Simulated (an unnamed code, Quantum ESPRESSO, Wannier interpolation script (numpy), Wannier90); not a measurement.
# SnSb: intrinsic spin Hall effect, part 2 of 2

Aim: the intrinsic spin Hall conductivity of SnSb and its change with filling.

Quantum ESPRESSO and Wannier90; PBE, plane waves, spinors with spin–orbit coupling; Wannier interpolation.

So far. Step 2 (The state with spin–orbit coupling): The run, held to time reversal, converged; its Fermi energy lies at 7.27 eV on this program's zero.

## 7. Check of the interpolation

Level of this step: PBE plane-wave DFT on spinors with spin-orbit coupling, PseudoDojo norm-conserving fully relativistic potentials; Wannier interpolation (Wannier90).

Before any sum the model is held against the path.

w.win

```
(the same file with)
geninterp = true
```

On the command line:

```
$ OMP_NUM_THREADS=1 postw90.x w > geninterp.out
```

The log of the run:

```text
[excerpt: banners, tables of k-points and intermediate centres left out]
                                    SYSTEM
                                    ------
                              Lattice Vectors (Ang)
                    a_1     2.545606   1.469706   3.375766
                    a_2    -2.545606   1.469706   3.375766
                    a_3     0.000000  -2.939412   3.375766
                   Unit Cell Volume:      75.77835  (Ang^3)
                        Reciprocal-Space Vectors (Ang^-1)
                    b_1     1.234124   0.712522   0.620421
                    b_2    -1.234124   0.712522   0.620421
                    b_3     0.000000  -1.425043   0.620421
 *----------------------------------------------------------------------------*
 |   Site       Fractional Coordinate          Cartesian Coordinate (Ang)     |
 +----------------------------------------------------------------------------+
 | sn   1   0.35674   0.35674   0.35674   |   -0.00000  -0.00000   3.61281    |
 | sb   1   0.64326   0.64326   0.64326   |    0.00000  -0.00000   6.51448    |
 *----------------------------------------------------------------------------*
 *-------------------------------- POSTW90 -----------------------------------*
 |  Number of Wannier Functions               :                16             |
 |  Number of electrons per state             :                 1             |
 |  Scissor shift applied to conduction bands :             0.000             |
 |  Number of valence bands                   :       not defined             |
 |  Fermi energy (eV)                         :             0.000             |
 |  Output verbosity (1=low, 5=high)          :                 1             |
 |  Timing Level (1=low, 5=high)              :                 1             |
[... cut ...]
 *----------------------------------------------------------------------------*
 *----------------------------------------------------------------------------*
 *------------------------Generic Band Interpolation--------------------------*
 |  Compute Properties at given k-points      :                 T             |
 |  Calculate band gradients                  :                 F             |
 |  Write data into a single file             :                 T             |
 *----------------------------------------------------------------------------*
 *---------------------------------- K-MESH ----------------------------------*
 +----------------------------------------------------------------------------+
 |                    Distance to Nearest-Neighbour Shells                    |
 |                    ------------------------------------                    |
 |          Shell             Distance (Ang^-1)          Multiplicity         |
 |          -----             -----------------          ------------         |
 +----------------------------------------------------------------------------+
 | The b-vectors are chosen automatically                                     |
 | The following shells are used:                       1,  2                 |
 +----------------------------------------------------------------------------+
 |                        Shell   # Nearest-Neighbours                        |
 |                        -----   --------------------                        |
 |                          1               6                                 |
 |                          2               2                                 |
 +----------------------------------------------------------------------------+
 | Completeness relation is fully satisfied [Eq. (B1), PRB 56, 12847 (1997)]  |
 +----------------------------------------------------------------------------+
 |                  b_k Vectors (Ang^-1) and Weights (Ang^2)                  |
 |                  ----------------------------------------                  |
 |            No.         b_k(x)      b_k(y)      b_k(z)        w_b           |
 |            ---        --------------------------------     --------        |
 +----------------------------------------------------------------------------+
 |                           b_k Directions (Ang^-1)                          |
 |                           -----------------------                          |
 |            No.           x           y           z                         |
 |            ---        --------------------------------                     |
 +----------------------------------------------------------------------------+
 Reading restart information from file w.chk :
 written on   at 00:09:28 ... done
 *---------------------------------------------------------------------------*
 |                      Generic Band Interpolation routines                  |
 *---------------------------------------------------------------------------*
 |                                All done.                                  |
 *---------------------------------------------------------------------------*
 *===========================================================================*
 *===========================================================================*
 All done: postw90 exiting
```

Wannier model against the run's bands. The electronic bands at the labelled points (eV, zero at the Fermi level; # counts the bands kept):

```
  point     #5     #6     #7     #8    #9   #10   #11   #12
      Γ  -1.24  -1.24  -0.33  -0.33  1.08  1.08  1.44  1.44
halfway  -1.94  -1.94  -1.63  -1.63  1.78  1.78  2.09  2.09
      T  -2.71  -2.71  -2.36  -2.36  1.58  1.58  1.81  1.81
halfway  -2.79  -2.74  -1.30  -1.25  1.27  1.29  2.37  2.38
     H2  -3.27  -3.26   0.01   0.11  1.61  1.65  3.61  3.76
halfway  -2.12  -2.10   0.33   0.43  1.09  1.11  3.21  3.26
     H0  -3.27  -3.27   0.06   0.16  1.63  1.68  3.60  3.76
halfway  -2.41  -2.36   1.24   1.61  2.02  2.33  2.58  2.65
      L  -1.25  -1.25  -0.91  -0.91  2.43  2.43  3.20  3.20
halfway  -1.21  -1.11  -0.69  -0.56  1.92  1.95  2.20  2.21
      Γ  -1.24  -1.24  -0.33  -0.33  1.08  1.08  1.44  1.44
```

The same for DFT:

```
point     #5     #6     #7     #8    #9   #10   #11   #12
    Γ  -1.24  -1.24  -0.33  -0.33  1.08  1.08  1.44  1.44
    T  -2.71  -2.71  -2.36  -2.36  1.58  1.58  1.81  1.81
   H2  -3.34  -3.32   0.02   0.13  1.72  1.76  3.68  3.84
   H0  -3.34  -3.32   0.02   0.13  1.72  1.76  3.68  3.84
    L  -1.25  -1.25  -0.91  -0.91  2.43  2.43  2.88  2.88
    Γ  -1.24  -1.24  -0.33  -0.33  1.08  1.08  1.44  1.44
```

Read from the output:

```
miss along the path near the Fermi energy, r.m.s.  : 0.0582 eV
miss along the path near the Fermi energy, largest : 0.2563 eV
```

## 8. Sums over the zone

The spin Berry curvature peaks sharply where spin–orbit coupling splits states near the Fermi energy, so the sum is repeated on finer meshes, and a temperature smooths the occupation step.

A script takes Wannier90's subspace and gauge as they are, with no iterations of its own, and reads the exact spin matrices. Pairs of states closer than 0.02 eV are damped in the spin and orbital sums (the key broadening serves the optics alone). Meshes are rounded to multiples of the Wannier mesh, and the results are averaged over the point group, which imposes its zeros and equalities. 

berry.in

```
seed = w
model = wannier90
reduce_mesh = true
fermi_energy = 7.26520
temperature = 100
threads = 4
electrons = 9
meshes = 24 24 24  52 52 52  76 76 76
outer_window = -4.06 15.18
frozen_window = -4.06 9.7
broadening = 0.2
plane = -0.5 -0.0 -0.5  1 0 0  0 0 1
plane_points = 61
node_window = 0.2
node_mesh = 14
```

On the command line:

```
$ python berry.py berry.in
```

The log of the run:

```text
Wannier interpolation of Berry-phase quantities

 bands 26, functions 16, k-points 64 (4 4 4), neighbours 8
 states in the outer window: 18 to 24; frozen: 10 to 14
 subspace: Omega_I = 30.2178 A^2 [...]; least singular value of the projections 4.56e-01; [...]; share on the trial orbitals 0.9639
 total spread 44.2987 A^2
   n      centre (A)                     spread (A^2)
   1    0.0000    0.0000    3.6231     1.8930
   2    0.0000    0.0000    3.6231     1.8930
   3    0.0000    0.0000    3.2838     3.4517
   4    0.0000    0.0000    3.2838     3.4517
   5    0.0000    0.1647    3.6996     3.2878
   6    0.0000    0.1647    3.6996     3.2878
[...]
sums are averaged over 12 operations of the point group (6 with time reversal)
 Fermi level of the model for 9 electrons at 100 K: 7.1513 eV (-114 meV from the typed one)
 model ready after 1 s

 anomalous Hall conductivity at the Fermi level (S/cm)
   mesh            T = 0: yz          zx          xy    |  T: yz          zx          xy       seconds   points summed
   24   24   24          0.0         0.0         0.0  |         0.0         0.0         0.0       1.9     13824
   52   52   52          0.0         0.0         0.0  |         0.0         0.0         0.0       2.1     14784
   76   76   76          0.0         0.0         0.0  |         0.0         0.0         0.0       5.6     42880
 mesh 24 24 24: spin Hall z:xy x:yz y:zx       1.6      24.6     177.8; orbital     111.9    -426.5    -291.9; Nernst   0.000   0.000   0.000
 mesh 52 52 52: spin Hall z:xy x:yz y:zx      14.7      58.5     195.7; orbital     116.4    -410.8    -289.0; Nernst   0.000   0.000   0.000
 mesh 76 76 76: spin Hall z:xy x:yz y:zx      23.7      74.8     179.5; orbital     113.9    -403.9    -291.7; Nernst   0.000   0.000   0.000
 largest part removed by the averaging on the shifted mesh 24 24 24 (noise of model and mesh): ahc 3, shc 63, ohc 13

 at the Fermi level, T = 100 K: states below 9.000, density of states 1.101 /eV a cell
[...]
plasma energies xx yy zz (eV):    5.267    5.267    3.454
[...]
spin Hall conductivity ((hbar/e) S/cm); rows current, columns field
   x      -119.0        0.0        0.0
             0.0      119.0       74.8
             0.0     -179.5        0.0
   y         0.0      119.0      -74.8
           119.0        0.0        0.0
           179.5        0.0        0.0
   z         0.0       23.7        0.0
           -23.7        0.0        0.0
             0.0        0.0        0.0
 orbital (atom-centred) Hall conductivity ((hbar/e) S/cm); rows current, columns field
   x      -214.6        0.0        0.0
             0.0      214.6     -403.9
             0.0      291.7        0.0
   y         0.0      214.6      403.9
           214.6        0.0        0.0
          -291.7        0.0        0.0
   z         0.0      113.9        0.0
          -113.9        0.0        0.0
             0.0        0.0        0.0
 Berry curvature dipole D_ab:   0.0000   0.0528   0.0000  -0.0528   0.0000   0.0000   0.0000   0.0000   0.0000

[...]
curvature map on 61 x 61 points: largest |Omega| x y z (A^2)       27.9       22.7       51.4

 touching points of neighbouring bands within 0.2 eV: 0 found (0 s; the search isn't exhaustive)
    k (fractional)              lower band  E-EF (eV)  Chern number

 done after 12 s
```

The job ended after 13 s (4 threads; peak memory 0.12 GiB).

The model misses the run's bands near the Fermi energy by more than 50 meV r.m.s. or 400 meV, so its sums are not taken as properties.

This step gave:

```yaml
least_singular_value_of_the_projections: 0.4562
miss_along_the_path_near_the_fermi_energy_r_m_s: 0.0582 eV
miss_along_the_path_near_the_fermi_energy_largest: 0.2563 eV
```

## 9. Spin Hall conductivity by postw90

postw90 gives one component by its own formula, as a check of size and sign.

w.win

```
(the same file with)
berry = true
berry_task = shc
shc_method = qiao
berry_kmesh = 32 32 32
shc_alpha = 1
shc_beta = 2
shc_gamma = 3
kubo_adpt_smr = false
kubo_smr_fixed_en_width = 0.1
fermi_energy_min = 6.2652
fermi_energy_max = 8.2652
fermi_energy_step = 0.1
```

On the command line:

```
$ OMP_NUM_THREADS=1 mpirun -n 4 postw90.x w > shc.out
```

The log of the run:

```text
[excerpt: banners, tables of k-points and intermediate centres left out]
                                    SYSTEM
                                    ------
                              Lattice Vectors (Ang)
                    a_1     2.545606   1.469706   3.375766
                    a_2    -2.545606   1.469706   3.375766
                    a_3     0.000000  -2.939412   3.375766
                   Unit Cell Volume:      75.77835  (Ang^3)
                        Reciprocal-Space Vectors (Ang^-1)
                    b_1     1.234124   0.712522   0.620421
                    b_2    -1.234124   0.712522   0.620421
                    b_3     0.000000  -1.425043   0.620421
 *----------------------------------------------------------------------------*
 |   Site       Fractional Coordinate          Cartesian Coordinate (Ang)     |
 +----------------------------------------------------------------------------+
 | sn   1   0.35674   0.35674   0.35674   |   -0.00000  -0.00000   3.61281    |
 | sb   1   0.64326   0.64326   0.64326   |    0.00000  -0.00000   6.51448    |
 *----------------------------------------------------------------------------*
 *-------------------------------- POSTW90 -----------------------------------*
 |  Number of Wannier Functions               :                16             |
 |  Number of electrons per state             :                 1             |
 |  Scissor shift applied to conduction bands :             0.000             |
 |  Number of valence bands                   :       not defined             |
 |  Fermi energy     :      21 steps from    6.265 to    8.265 eV             |
 |  Output verbosity (1=low, 5=high)          :                 1             |
 |  Timing Level (1=low, 5=high)              :                 1             |
[... cut ...]
 | Completeness relation is fully satisfied [Eq. (B1), PRB 56, 12847 (1997)]  |
 +----------------------------------------------------------------------------+
 |                  b_k Vectors (Ang^-1) and Weights (Ang^2)                  |
 |                  ----------------------------------------                  |
 |            No.         b_k(x)      b_k(y)      b_k(z)        w_b           |
 |            ---        --------------------------------     --------        |
 +----------------------------------------------------------------------------+
 |                           b_k Directions (Ang^-1)                          |
 |                           -----------------------                          |
 |            No.           x           y           z                         |
 |            ---        --------------------------------                     |
 +----------------------------------------------------------------------------+
 Reading restart information from file w.chk :
 written on   at 00:09:28 ... done
 Reading overlaps from w.mmn in get_AA_R
 Computed and read Wannier centres different. This can happen for guiding_centres=T
 Reading spin matrices from w.spn in get_SS_R : Created
 Reading spin matrices from w.spn in get_SHC_R : Created
 Reading overlaps from w.mmn in get_SHC_R
 Properties calculated in module  b e r r y
   * Spin Hall Conductivity
     Qiao's SHC (Phys.Rev.B 98.214402)
     Fermi energy scan
 Calculation started
   k-points       wall      diff
 Interpolation grid: 32 32 32
 Using fixed smearing
       fixed smearing width    0.100 eV
 Output data files related to Spin Hall conductivity:
   * w-shc-fermiscan.dat
 All done: postw90 exiting
```

T = 0 K, mesh [32, 32, 32]. The spin Hall conductivity, z:xy by shift of the Fermi energy, zero at the Fermi energy typed for the model:

```
shift of the Fermi energy (eV)  spin Hall conductivity, z:xy ((hbar/e) S/cm)
                        -1.000                                           225
                        -0.900                                           196
                        -0.800                                           157
                        -0.700                                           173
                        -0.600                                           143
                        -0.500                                          81.1
                        -0.400                                           120
                        -0.300                                          60.6
                        -0.200                                          99.1
                        -0.100                                           140
                         0.000                                           114
                         0.100                                           140
                         0.200                                           165
                         0.300                                           146
                         0.400                                           190
                         0.500                                           206
                         0.600                                           202
                         0.700                                           246
                         0.800                                           268
                         0.900                                           299
                         1.000                                           324
```

The scan is centred on the Fermi energy typed for the model. At zero temperature and on this coarse mesh it is a rough check.

## 10. Results

```
Hall conductivities : none obtained
```

No Hall value is taken from this chain: the model missed its limits, as told above.

[Logs and program files are shortened in this print: banners, set-up blocks, solver, clock and traceback lines can be left out without a mark of their own.]

[Logs are printed without paths, hosts, clocks, repeated set-up lines and the standing remarks that a program may print on its own settings, such as how far it seeks lower states.]

[Hosts, paths, dates, database ids (printed as entryN), source tags and the programs' standing remarks are cut or masked in the printed files.]

[Where a cell is said to come from a database of computed structures, the database is the Materials Project.]

[Lattice constants of own cells that a recipe calls measured were typed without a cited source.]

[This study's Quantum ESPRESSO runs used version 7.5.]
